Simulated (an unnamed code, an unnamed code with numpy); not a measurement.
# GaAs: the band gap under zero-point and thermal motion, part 3 of 5

Aim: by how much do lattice vibrations shift the gap of GaAs at 0 K and on heating? The cell was relaxed beforehand at this level; its volume lies 2.7 % under that of the starting entry.

unnamed code; DFT LDA, scalar-relativistic, plane waves, PAW.

So far, gap on the ground-state mesh (eV): step 2 (tighter thresholds) 0.487; step 3 (effective masses) 0.487. Also highest frequency on the path or at a solved wavevector (cm⁻¹): step 5 (phonons, q mesh 2×2×2) 285.

## (6) Reference at rest, 16 atoms

The undisplaced cell with the same mesh and settings, so that errors cancel in the differences.

System of this step: GaAs. Symmetry: F-43m, No. 216, cubic system. Conventional cell: a = 5.603 Å, b = 5.603 Å, c = 5.603 Å, α = 90.00°, β = 90.00°, γ = 90.00°. Nearest to Ga lie 4 As at 2.43 Å. As has 4 Ga at 2.43 Å nearest. Farther neighbours are not listed.

The input, input.yaml:

```yaml
crystal:
  lattice:
    - [0.0, 5.6031512548, 5.6031512548]
    - [5.6031512548, 0.0, 5.6031512548]
    - [5.6031512548, 5.6031512548, 0.0]
  atoms:
    - { symbol: Ga, position: [0.0, 0.0, 0.0] }
    - { symbol: Ga, position: [0.5, 0.0, 0.0] }
    - { symbol: Ga, position: [0.0, 0.5, 0.0] }
    - { symbol: Ga, position: [0.5, 0.5, 0.0] }
    - { symbol: Ga, position: [0.0, 0.0, 0.5] }
    - { symbol: Ga, position: [0.5, 0.0, 0.5] }
    - { symbol: Ga, position: [0.0, 0.5, 0.5] }
    - { symbol: Ga, position: [0.5, 0.5, 0.5] }
    - { symbol: As, position: [0.375, 0.375, 0.375] }
    - { symbol: As, position: [0.875, 0.375, 0.375] }
    - { symbol: As, position: [0.375, 0.875, 0.375] }
    - { symbol: As, position: [0.875, 0.875, 0.375] }
    - { symbol: As, position: [0.375, 0.375, 0.875] }
    - { symbol: As, position: [0.875, 0.375, 0.875] }
    - { symbol: As, position: [0.375, 0.875, 0.875] }
    - { symbol: As, position: [0.875, 0.875, 0.875] }
kpoints:
  mp_grid: { grid: [3, 3, 3] }
hamiltonian:
  xc: lda
scf:
  occupations: { method: gaussian, width: 0.01 }
  n_extra_bands: 8
output:
  stress: true
  eigenvalues: true
  eigenstates: { kpoints: [[0.0, 0.0, 0.0], [0.0, 0.0, 0.0]] }
```

The run is started by

```console
$ dft run input.yaml --threads 16 --pin off --max-ram 61440MiB --backend cuda --events-out ev --progress --plain --runs-dir out
```

Numbers of over 12 decimals in the logs are rounded to 6 here.

The program printed:

```text
[...]
GPU FFT provider: cuFFT
GPU libraries: cuBLAS 13.8.1, cuFFT 12.4.0, cuSOLVER 12.3.2
[...]
Crystal: 16 atoms, lattice volume = 351.825 Å³
Basis set: ecut = 420 eV, 6855 PW (Γ)
Bands: 120, of which v1, the nominal top of the filled ones, is band 112 counted from 1 (111 counted from 0)
Symmetry: 192 space group operations
[...]
k-points: 4 of 27 (time reversal used)
[...]
GPU buffer pool allocated for 157464 grid points (all kernels)
[...]
SCF iter   1: F=—  HF=-67850.184041 eV  |F-HF|=—  |Δ(HF+E_count)|=         —  Δρ=4.73e-3  dr2=4.42e-2  ethr=1.77e-3  ⟨swp⟩=6.0  Hψ=1687  notcnv=0
[...]
SCF iter   8: F=-67850.161048 eV  HF=-67850.161048 eV  |F-HF|=9.90e-10  |Δ(HF+E_count)|=   9.01e-9  Δρ=9.00e-7  dr2=2.38e-9  ethr=4.46e-11  ⟨swp⟩=7.8  Hψ=1895  notcnv=0
SCF 1 converged in 8 iterations: F = -67850.161048 eV  dr2 = 2.38e-9
[...]
SCF converged after 8 iterations
Free energy (F): -67850.161048 eV
[...]
Internal energy: -67850.161048 eV  (E = F + TS)
E sigma→0 (E₀):  -67850.161048 eV
Fermi energy:    8.491591 eV
[...]
--- Stress (GPa, compression-positive) ---
       -0.036943       0.000000      -0.000000
        0.000000      -0.036943       0.000000
        0.000000       0.000000      -0.036943
  P = ⅓ Tr σ = -0.0369 GPa (-0.369 kbar)
--- Band table (eV) ---
  k-point 0: bands = [... 108 lower, 7.0635, 8.2502, 8.2502, 8.2502, 8.7328, 9.1672, 9.1672, 9.1672, ... 4 higher]
  k-point 1: bands = [... 108 lower, 7.2852, 7.2852, 7.8512, 7.8512, 9.3898, 9.8405, 9.9688, 9.9688, ... 4 higher]
  k-point 2: bands = [... 108 lower, 6.9998, 6.9998, 7.1893, 7.1893, 9.6836, 10.6734, 10.6734, 10.6734, ... 4 higher]
  k-point 3: bands = [... 108 lower, 6.3041, 6.6138, 6.6138, 7.7015, 10.3791, 10.6820, 10.6820, 10.8206, ... 4 higher]
```

The job ended after 1.6 s (1 × NVIDIA GB200 with 16 threads of Arm Neoverse V2, shared host; peak memory 1.2 GiB).

Numbers from this step:

```
free energy     : -67850.1610 eV
pressure        : -0.03694 GPa
energy per atom : -4240.6351 eV
```

From the run's Fermi level; bands 1 to 112 are filled. Levels at the listed points:

```csv
k1,k2,k3,band 110 (eV),band 111 (eV),band 112 (eV),band 113 (eV),band 114 (eV),band 115 (eV)
0,0,0,-0.2414,-0.2414,-0.2414,0.2412,0.6756,0.6756
0,0,0,-0.2414,-0.2414,-0.2414,0.2412,0.6756,0.6756
```

The run ends at a pressure of -0.04 GPa.

## (7) Thermal line, sign 1

All modes are displaced at once by their r.m.s. amplitudes at 0 K with random signs.

The input, input.yaml:

```yaml
crystal:
  lattice:
    - [0.0, 5.6031512548, 5.6031512548]
    - [5.6031512548, 0.0, 5.6031512548]
    - [5.6031512548, 5.6031512548, 0.0]
  atoms:
    - { symbol: Ga, position: [0.0034628017, -0.0054422751, 0.0039303486] }
    - { symbol: Ga, position: [0.491328421, -0.0002442314, -0.0013762646] }
    - { symbol: Ga, position: [-0.0036927283, 0.508669915, -0.00331746] }
    - { symbol: Ga, position: [0.5034276702, 0.5139619287, -0.009025788] }
    - { symbol: Ga, position: [0.0055866977, -0.0072312998, 0.5023064253] }
    - { symbol: Ga, position: [0.5007750186, -0.0079095967, 0.4904534944] }
    - { symbol: Ga, position: [0.0020015923, 0.4947746321, 0.5041936274] }
    - { symbol: Ga, position: [0.5054863654, 0.4938201569, 0.5036195798] }
    - { symbol: As, position: [0.3814206917, 0.3698025127, 0.3685460283] }
    - { symbol: As, position: [0.8840735995, 0.3728350659, 0.370680674] }
    - { symbol: As, position: [0.3649428608, 0.8698747942, 0.3759171714] }
    - { symbol: As, position: [0.8671990111, 0.8748279728, 0.3884706174] }
    - { symbol: As, position: [0.3711893175, 0.3823211357, 0.8764833238] }
    - { symbol: As, position: [0.875801527, 0.3768327671, 0.8769865645] }
    - { symbol: As, position: [0.3693067514, 0.883600189, 0.8769726295] }
    - { symbol: As, position: [0.8782715778, 0.8788401631, 0.8745195537] }
kpoints:
  mp_grid: { grid: [3, 3, 3] }
hamiltonian:
  xc: lda
scf:
  occupations: { method: gaussian, width: 0.01 }
  n_extra_bands: 8
output:
  stress: true
  eigenvalues: true
  eigenstates: { kpoints: [[0.0, 0.0, 0.0], [0.0, 0.0, 0.0]] }
```

The program printed:

```text
[...]
GPU FFT provider: cuFFT
GPU libraries: cuBLAS 13.8.1, cuFFT 12.4.0, cuSOLVER 12.3.2
[...]
Crystal: 16 atoms, lattice volume = 351.825 Å³
Basis set: ecut = 420 eV, 6855 PW (Γ)
Bands: 120, of which v1, the nominal top of the filled ones, is band 112 counted from 1 (111 counted from 0)
Symmetry: 1 space group operations
[...]
k-points: 14 of 27 (time reversal used)
[...]
GPU buffer pool allocated for 157464 grid points (all kernels)
[...]
SCF iter   1: F=—  HF=-67849.907834 eV  |F-HF|=—  |Δ(HF+E_count)|=         —  Δρ=4.91e-3  dr2=4.36e-2  ethr=1.77e-3  ⟨swp⟩=6.1  Hψ=6008  notcnv=0
[...]
SCF iter   8: F=-67849.895026 eV  HF=-67849.895027 eV  |F-HF|=3.18e-8  |Δ(HF+E_count)|=   1.44e-8  Δρ=1.99e-6  dr2=1.02e-8  ethr=3.51e-11  ⟨swp⟩=4.5  Hψ=6435  notcnv=0
SCF 1 converged in 8 iterations: F = -67849.895026 eV  dr2 = 1.02e-8
[...]
SCF converged after 8 iterations
Free energy (F): -67849.895026 eV
[...]
Internal energy: -67849.895026 eV  (E = F + TS)
E sigma→0 (E₀):  -67849.895026 eV
Fermi energy:    8.519247 eV
[...]
--- Stress (GPa, compression-positive) ---
        0.106424       0.013490      -0.000298
        0.013490       0.180513       0.768623
       -0.000298       0.768623       0.117899
  P = ⅓ Tr σ = 0.1349 GPa (1.349 kbar)
--- Band table (eV; the first three rows and the last of 14) ---
  k-point 0: bands = [... 108 lower, 7.2048, 8.2006, 8.2500, 8.3260, 8.7125, 9.1020, 9.1338, 9.1672, ... 4 higher]
  k-point 1: bands = [... 108 lower, 7.2453, 7.3392, 7.8137, 7.8969, 9.3309, 9.7564, 9.9021, 9.9326, ... 4 higher]
  k-point 2: bands = [... 108 lower, 7.1794, 7.3383, 7.8480, 7.8945, 9.3148, 9.8033, 9.8351, 9.9347, ... 4 higher]
  k-point 13: bands = [... 108 lower, 6.3940, 6.6199, 6.7200, 7.7815, 10.4142, 10.6898, 10.7337, 10.8306, ... 4 higher]
```

Run time: 1.7 s. Hardware: 1 × NVIDIA GB200 with 16 threads; peak memory 1.3 GiB; 5.1 s of CPU time.

This step gave:

```yaml
free_energy: -67849.8950 eV
pressure: 0.1349 GPa
energy_per_atom: -4240.6184 eV
```

From the run's Fermi level; bands 1 to 112 are filled. Levels at the listed points:

```csv
k1,k2,k3,band 110 (eV),band 111 (eV),band 112 (eV),band 113 (eV),band 114 (eV),band 115 (eV)
0,0,0,-0.3187,-0.2692,-0.1932,0.1932,0.5828,0.6146
0,0,0,-0.3187,-0.2692,-0.1932,0.1932,0.5828,0.6146
```

The run ends at a pressure of 0.13 GPa.

## (8) Displaced supercell, sign -1

The mirror configuration, which cancels the odd orders.

The input, input.yaml:

```yaml
crystal:
  lattice:
    - [0.0, 5.6031512548, 5.6031512548]
    - [5.6031512548, 0.0, 5.6031512548]
    - [5.6031512548, 5.6031512548, 0.0]
  atoms:
    - { symbol: Ga, position: [-0.0034628017, 0.0054422751, -0.0039303486] }
    - { symbol: Ga, position: [0.508671579, 0.0002442314, 0.0013762646] }
    - { symbol: Ga, position: [0.0036927283, 0.491330085, 0.00331746] }
    - { symbol: Ga, position: [0.4965723298, 0.4860380713, 0.009025788] }
    - { symbol: Ga, position: [-0.0055866977, 0.0072312998, 0.4976935747] }
    - { symbol: Ga, position: [0.4992249814, 0.0079095967, 0.5095465056] }
    - { symbol: Ga, position: [-0.0020015923, 0.5052253679, 0.4958063726] }
    - { symbol: Ga, position: [0.4945136346, 0.5061798431, 0.4963804202] }
    - { symbol: As, position: [0.3685793083, 0.3801974873, 0.3814539717] }
    - { symbol: As, position: [0.8659264005, 0.3771649341, 0.379319326] }
    - { symbol: As, position: [0.3850571392, 0.8801252058, 0.3740828286] }
    - { symbol: As, position: [0.8828009889, 0.8751720272, 0.3615293826] }
    - { symbol: As, position: [0.3788106825, 0.3676788643, 0.8735166762] }
    - { symbol: As, position: [0.874198473, 0.3731672329, 0.8730134355] }
    - { symbol: As, position: [0.3806932486, 0.866399811, 0.8730273705] }
    - { symbol: As, position: [0.8717284222, 0.8711598369, 0.8754804463] }
kpoints:
  mp_grid: { grid: [3, 3, 3] }
hamiltonian:
  xc: lda
scf:
  occupations: { method: gaussian, width: 0.01 }
  n_extra_bands: 8
output:
  stress: true
  eigenvalues: true
  eigenstates: { kpoints: [[0.0, 0.0, 0.0], [0.0, 0.0, 0.0]] }
```

The program printed:

```text
[...]
GPU FFT provider: cuFFT
GPU libraries: cuBLAS 13.8.1, cuFFT 12.4.0, cuSOLVER 12.3.2
[...]
Crystal: 16 atoms, lattice volume = 351.825 Å³
Basis set: ecut = 420 eV, 6855 PW (Γ)
Bands: 120, of which v1, the nominal top of the filled ones, is band 112 counted from 1 (111 counted from 0)
Symmetry: 1 space group operations
[...]
k-point 0: bands = [... 108 lower, 7.2250, 8.1706, 8.2511, 8.3566, 8.7109, 9.0943, 9.1432, 9.1621, ... 4 higher]
  k-point 1: bands = [... 108 lower, 7.2439, 7.3731, 7.8299, 7.9514, 9.3944, 9.8258, 9.9223, 9.9621, ... 4 higher]
  k-point 2: bands = [... 108 lower, 7.2502, 7.3044, 7.8294, 7.9835, 9.3795, 9.8524, 9.9115, 9.9660, ... 4 higher]
  k-point 13: bands = [... 108 lower, 6.4660, 6.5247, 6.6341, 7.6383, 10.2829, 10.6001, 10.6420, 10.7901, ... 4 higher]
[key lines of the parts left out:]
SCF converged after 8 iterations
Free energy (F): -67849.902316 eV
Fermi energy:    8.533724 eV
P = ⅓ Tr σ = 0.1263 GPa (1.263 kbar)
```

Elapsed: 3.7 s, on 1 × NVIDIA GB200 with 16 threads; peak memory 1.2 GiB; 5.1 s of CPU time.

This step gave:

| Property | Result |
| --- | --- |
| free energy | -67849.9023 eV |
| pressure | 0.1263 GPa |
| energy per atom | -4240.6189 eV |

From the run's Fermi level; bands 1 to 112 are filled. Levels at the listed points:

```csv
k1,k2,k3,band 110 (eV),band 111 (eV),band 112 (eV),band 113 (eV),band 114 (eV),band 115 (eV)
0,0,0,-0.3631,-0.2827,-0.1771,0.1771,0.5606,0.6095
0,0,0,-0.3631,-0.2827,-0.1771,0.1771,0.5606,0.6095
```

The run ends at a pressure of 0.13 GPa.

## (9) The gap's renormalisation, supercell 2×2×2, supercell k mesh 3×3×3

Each thermal configuration displaces all atoms of the supercell along all modes at once, with r.m.s. amplitudes and random signs, and is paired with its mirror image. A pair's edges are averaged and taken against the cell at rest. The pairs give the spread. Only the first pair of displaced runs is shown.

This step: DFT LDA, scalar-relativistic, plane waves, PAW (unnamed code with numpy post-processing).

This step gave:

| Property | Result |
| --- | --- |
| gap at rest | 0.4826 eV |
| modes left out | 0 |
| atoms | 16 |
| zero point renormalisation | -27.1 meV |
| Fröhlich term left out | -4.7 meV at 0 K: isotropic Froehlich term of the waves longer than the supercell, not in the shifts above |

Fixed cell; edges from the mean electrostatic potential; means over the degenerate sets; no Froehlich term for waves longer than the supercell; rows above 0 K are left out, by a rule for cells under 30 atoms. Renormalisation, by row:

```csv
T (K),pairs of lines,gap shift (meV),standard error (meV),valence edge (meV),conduction edge (meV),potential energy (meV/atom),harmonic value (meV/atom),pressure change (GPa)
0,6,-27.1,3.2,8.2,-18.9,16.4,16.44,0.17
```

## (10) Phonons, q mesh 3×3×3

This step: DFT LDA, scalar-relativistic, plane waves, PAW (unnamed code).

System of this step: GaAs. The structure is cubic, space group F-43m (No. 216). Conventional cell: a = 5.603 Å, b = 5.603 Å, c = 5.603 Å, α = 90.00°, β = 90.00°, γ = 90.00°. Ga has 4 As at 2.43 Å nearest. Nearest to As lie 4 Ga at 2.43 Å. Farther neighbours are not listed.

The input, input.yaml:

```yaml
crystal:
  lattice:
    - [0.0, 2.8015756274, 2.8015756274]
    - [2.8015756274, 0.0, 2.8015756274]
    - [2.8015756274, 2.8015756274, 0.0]
  atoms:
    - { symbol: Ga, position: [0.0, 0.0, 0.0] }
    - { symbol: As, position: [0.75, 0.75, 0.75] }
kpoints:
  mp_grid: { grid: [12, 12, 12] }
hamiltonian:
  xc: lda
scf:
  occupations: { method: fixed }
output:
  eigenvalues: true
phonons:
  method: dfpt
  qmesh: [3, 3, 3]
  temperatures: { t_max: 1000, t_step: 50 }
  qpath:
    path:
      - [[0.0, 0.0, 0.0], [0.5, 0.0, 0.5], [0.5, 0.25, 0.75], [0.375, 0.375, 0.75], [0.0, 0.0, 0.0], [0.5, 0.5, 0.5], [0.625, 0.25, 0.625], [0.5, 0.25, 0.75], [0.5, 0.5, 0.5], [0.375, 0.375, 0.75]]
      - [[0.625, 0.25, 0.625], [0.5, 0.0, 0.5]]
    npoints: 10
```

The program printed:

```text
[...]
Crystal: 2 atoms, lattice volume = 43.978 Å³
Basis set: ecut = 420 eV, 869 PW (Γ), exchange–correlation on 54×54×54 points (8 copies of the dense FFT grid, shifted against one another)
Bands: 18, of which v1, the nominal top of the filled ones, is band 14 counted from 1 (13 counted from 0)
Symmetry: 24 space group operations
k-points: 72 of 1728 (time reversal used)
[...]
ω (cm⁻¹)  modes    IR ((D/Å)²/amu)
[...]
optical modes at Γ + LO–TO along q̂ = [0.0000, 1.0000, 0.0000]:
      ω (cm⁻¹)  modes    IR ((D/Å)²/amu)
        268.71      2             5.4298
        285.67      1             2.7149
  optical modes at Γ + LO–TO along q̂ = [0.0000, 0.0000, 1.0000]:
      ω (cm⁻¹)  modes    IR ((D/Å)²/amu)
        268.71      2             5.4298
        285.67      1             2.7149
--- Phonons (arbitrary-q DFPT): 4 irreducible q on the 3×3×3 mesh ---
[...]
interpolated dispersion: 103 rows × 6 modes
[...]
[key lines of the parts left out:]
SCF converged after 9 iterations
```

It took 17 s on 1 × NVIDIA GB200 with 16 threads; peak memory 2.4 GiB.

## (11) The crystal at rest, 54 atoms

System of this step: GaAs. The cell holds 54 atoms: 27 Ga and 27 As. Cell: a = 11.886 Å, b = 11.886 Å, c = 11.886 Å, α = 60.0°, β = 60.0°, γ = 60.0°. It derives from GaAs, repeated 3×3×3.

The input, input.yaml:

```yaml
crystal:
  lattice:
    - [0.0, 8.4047268822, 8.4047268822]
    - [8.4047268822, 0.0, 8.4047268822]
    - [8.4047268822, 8.4047268822, 0.0]
  atoms:
    - { symbol: Ga, position: [0.0, 0.0, 0.0] }
    - { symbol: Ga, position: [0.3333333333, 0.0, 0.0] }
    - { symbol: Ga, position: [0.6666666667, 0.0, 0.0] }
    - { symbol: Ga, position: [0.0, 0.3333333333, 0.0] }
    - { symbol: Ga, position: [0.3333333333, 0.3333333333, 0.0] }
    - { symbol: Ga, position: [0.6666666667, 0.3333333333, 0.0] }
    - { symbol: Ga, position: [0.0, 0.6666666667, 0.0] }
    - { symbol: Ga, position: [0.3333333333, 0.6666666667, 0.0] }
    - { symbol: Ga, position: [0.6666666667, 0.6666666667, 0.0] }
    - { symbol: Ga, position: [0.0, 0.0, 0.3333333333] }
    - { symbol: Ga, position: [0.3333333333, 0.0, 0.3333333333] }
    - { symbol: Ga, position: [0.6666666667, 0.0, 0.3333333333] }
    - { symbol: Ga, position: [0.0, 0.3333333333, 0.3333333333] }
    - { symbol: Ga, position: [0.3333333333, 0.3333333333, 0.3333333333] }
    - { symbol: Ga, position: [0.6666666667, 0.3333333333, 0.3333333333] }
    - { symbol: Ga, position: [0.0, 0.6666666667, 0.3333333333] }
    - { symbol: Ga, position: [0.3333333333, 0.6666666667, 0.3333333333] }
    - { symbol: Ga, position: [0.6666666667, 0.6666666667, 0.3333333333] }
    - { symbol: Ga, position: [0.0, 0.0, 0.6666666667] }
    - { symbol: Ga, position: [0.3333333333, 0.0, 0.6666666667] }
    - { symbol: Ga, position: [0.6666666667, 0.0, 0.6666666667] }
    - { symbol: Ga, position: [0.0, 0.3333333333, 0.6666666667] }
    - { symbol: Ga, position: [0.3333333333, 0.3333333333, 0.6666666667] }
    - { symbol: Ga, position: [0.6666666667, 0.3333333333, 0.6666666667] }
    - { symbol: Ga, position: [0.0, 0.6666666667, 0.6666666667] }
    - { symbol: Ga, position: [0.3333333333, 0.6666666667, 0.6666666667] }
    - { symbol: Ga, position: [0.6666666667, 0.6666666667, 0.6666666667] }
    - { symbol: As, position: [0.25, 0.25, 0.25] }
    - { symbol: As, position: [0.5833333333, 0.25, 0.25] }
    - { symbol: As, position: [0.9166666667, 0.25, 0.25] }
    - { symbol: As, position: [0.25, 0.5833333333, 0.25] }
    - { symbol: As, position: [0.5833333333, 0.5833333333, 0.25] }
    - { symbol: As, position: [0.9166666667, 0.5833333333, 0.25] }
    - { symbol: As, position: [0.25, 0.9166666667, 0.25] }
    - { symbol: As, position: [0.5833333333, 0.9166666667, 0.25] }
    - { symbol: As, position: [0.9166666667, 0.9166666667, 0.25] }
    - { symbol: As, position: [0.25, 0.25, 0.5833333333] }
    - { symbol: As, position: [0.5833333333, 0.25, 0.5833333333] }
    - { symbol: As, position: [0.9166666667, 0.25, 0.5833333333] }
    - { symbol: As, position: [0.25, 0.5833333333, 0.5833333333] }
    - { symbol: As, position: [0.5833333333, 0.5833333333, 0.5833333333] }
    - { symbol: As, position: [0.9166666667, 0.5833333333, 0.5833333333] }
    - { symbol: As, position: [0.25, 0.9166666667, 0.5833333333] }
    - { symbol: As, position: [0.5833333333, 0.9166666667, 0.5833333333] }
    - { symbol: As, position: [0.9166666667, 0.9166666667, 0.5833333333] }
    - { symbol: As, position: [0.25, 0.25, 0.9166666667] }
    - { symbol: As, position: [0.5833333333, 0.25, 0.9166666667] }
    - { symbol: As, position: [0.9166666667, 0.25, 0.9166666667] }
    - { symbol: As, position: [0.25, 0.5833333333, 0.9166666667] }
    - { symbol: As, position: [0.5833333333, 0.5833333333, 0.9166666667] }
    - { symbol: As, position: [0.9166666667, 0.5833333333, 0.9166666667] }
    - { symbol: As, position: [0.25, 0.9166666667, 0.9166666667] }
    - { symbol: As, position: [0.5833333333, 0.9166666667, 0.9166666667] }
    - { symbol: As, position: [0.9166666667, 0.9166666667, 0.9166666667] }
kpoints:
  mp_grid: { grid: [2, 2, 2] }
hamiltonian:
  xc: lda
scf:
  occupations: { method: gaussian, width: 0.01 }
  n_extra_bands: 13
output:
  stress: true
  eigenvalues: true
  eigenstates: { kpoints: [[0.0, 0.0, 0.0], [0.0, 0.0, 0.0]] }
```

The program printed:

```text
[...]
Crystal: 54 atoms, lattice volume = 1187.410 Å³
Basis set: ecut = 420 eV, 23289 PW (Γ)
Bands: 391, of which v1, the nominal top of the filled ones, is band 378 counted from 1 (377 counted from 0)
Symmetry: 648 space group operations
[...]
k-points: 3 of 8
[...]
SCF iter   1: F=—  HF=-228994.371319 eV  |F-HF|=—  |Δ(HF+E_count)|=         —  Δρ=4.78e-3  dr2=1.49e-1  ethr=1.77e-3  ⟨swp⟩=6.0  Hψ=4080  notcnv=0  defer=4
[...]
SCF iter   8: F=-228994.293537 eV  HF=-228994.293537 eV  |F-HF|=2.21e-9  |Δ(HF+E_count)|=   3.30e-7  Δρ=1.99e-6  dr2=3.24e-8  ethr=1.32e-11  ⟨swp⟩=8.0  Hψ=5041  notcnv=0
SCF 1 converged in 8 iterations: F = -228994.293537 eV  dr2 = 3.24e-8
[...]
SCF converged after 8 iterations
Free energy (F): -228994.293537 eV
[...]
Internal energy: -228994.293537 eV  (E = F + TS)
E sigma→0 (E₀):  -228994.293537 eV
Fermi energy:    8.491594 eV
[...]
```

Wall time 4 s (1 × NVIDIA GB200 with 16 threads); peak memory 1.5 GiB.

From the run's Fermi level; bands 1 to 378 are filled. Levels at the listed points:

```csv
k1,k2,k3,band 376 (eV),band 377 (eV),band 378 (eV),band 379 (eV),band 380 (eV),band 381 (eV)
0,0,0,-0.2414,-0.2414,-0.2414,0.2412,0.8982,0.8982
0,0,0,-0.2414,-0.2414,-0.2414,0.2412,0.8982,0.8982
```

The run ends at a pressure of -0.04 GPa.

## (12) The gap's renormalisation, supercell 3×3×3, supercell k mesh 2×2×2

This step: DFT LDA, scalar-relativistic, plane waves, PAW (unnamed code with numpy post-processing).

Fixed cell; edges from the mean electrostatic potential; means over the degenerate sets; no Froehlich term for waves longer than the supercell. Renormalisation, by row:

```csv
T (K),pairs of lines,gap shift (meV),standard error (meV),valence edge (meV),conduction edge (meV),potential energy (meV/atom),harmonic value (meV/atom),pressure change (GPa)
0,4,-20.9,0.7,11.8,-9.1,16.78,16.77,0.19
300,4,-50.7,1.7,19.2,-31.5,40.59,40.93,0.26
600,4,-93.9,3.6,32.9,-61.1,76.19,77.58,0.46
```

(Part 3 of 5 ends here.)

[Launcher and loader lines and one remark on files are left out of these logs.]

[Logs are printed without paths, hosts, clocks, repeated set-up lines and the standing remarks that a program may print on its own settings, such as how far it seeks lower states.]

[Hosts, paths, dates, database ids (printed as entryN), source tags and the programs' standing remarks are cut or masked in the printed files.]
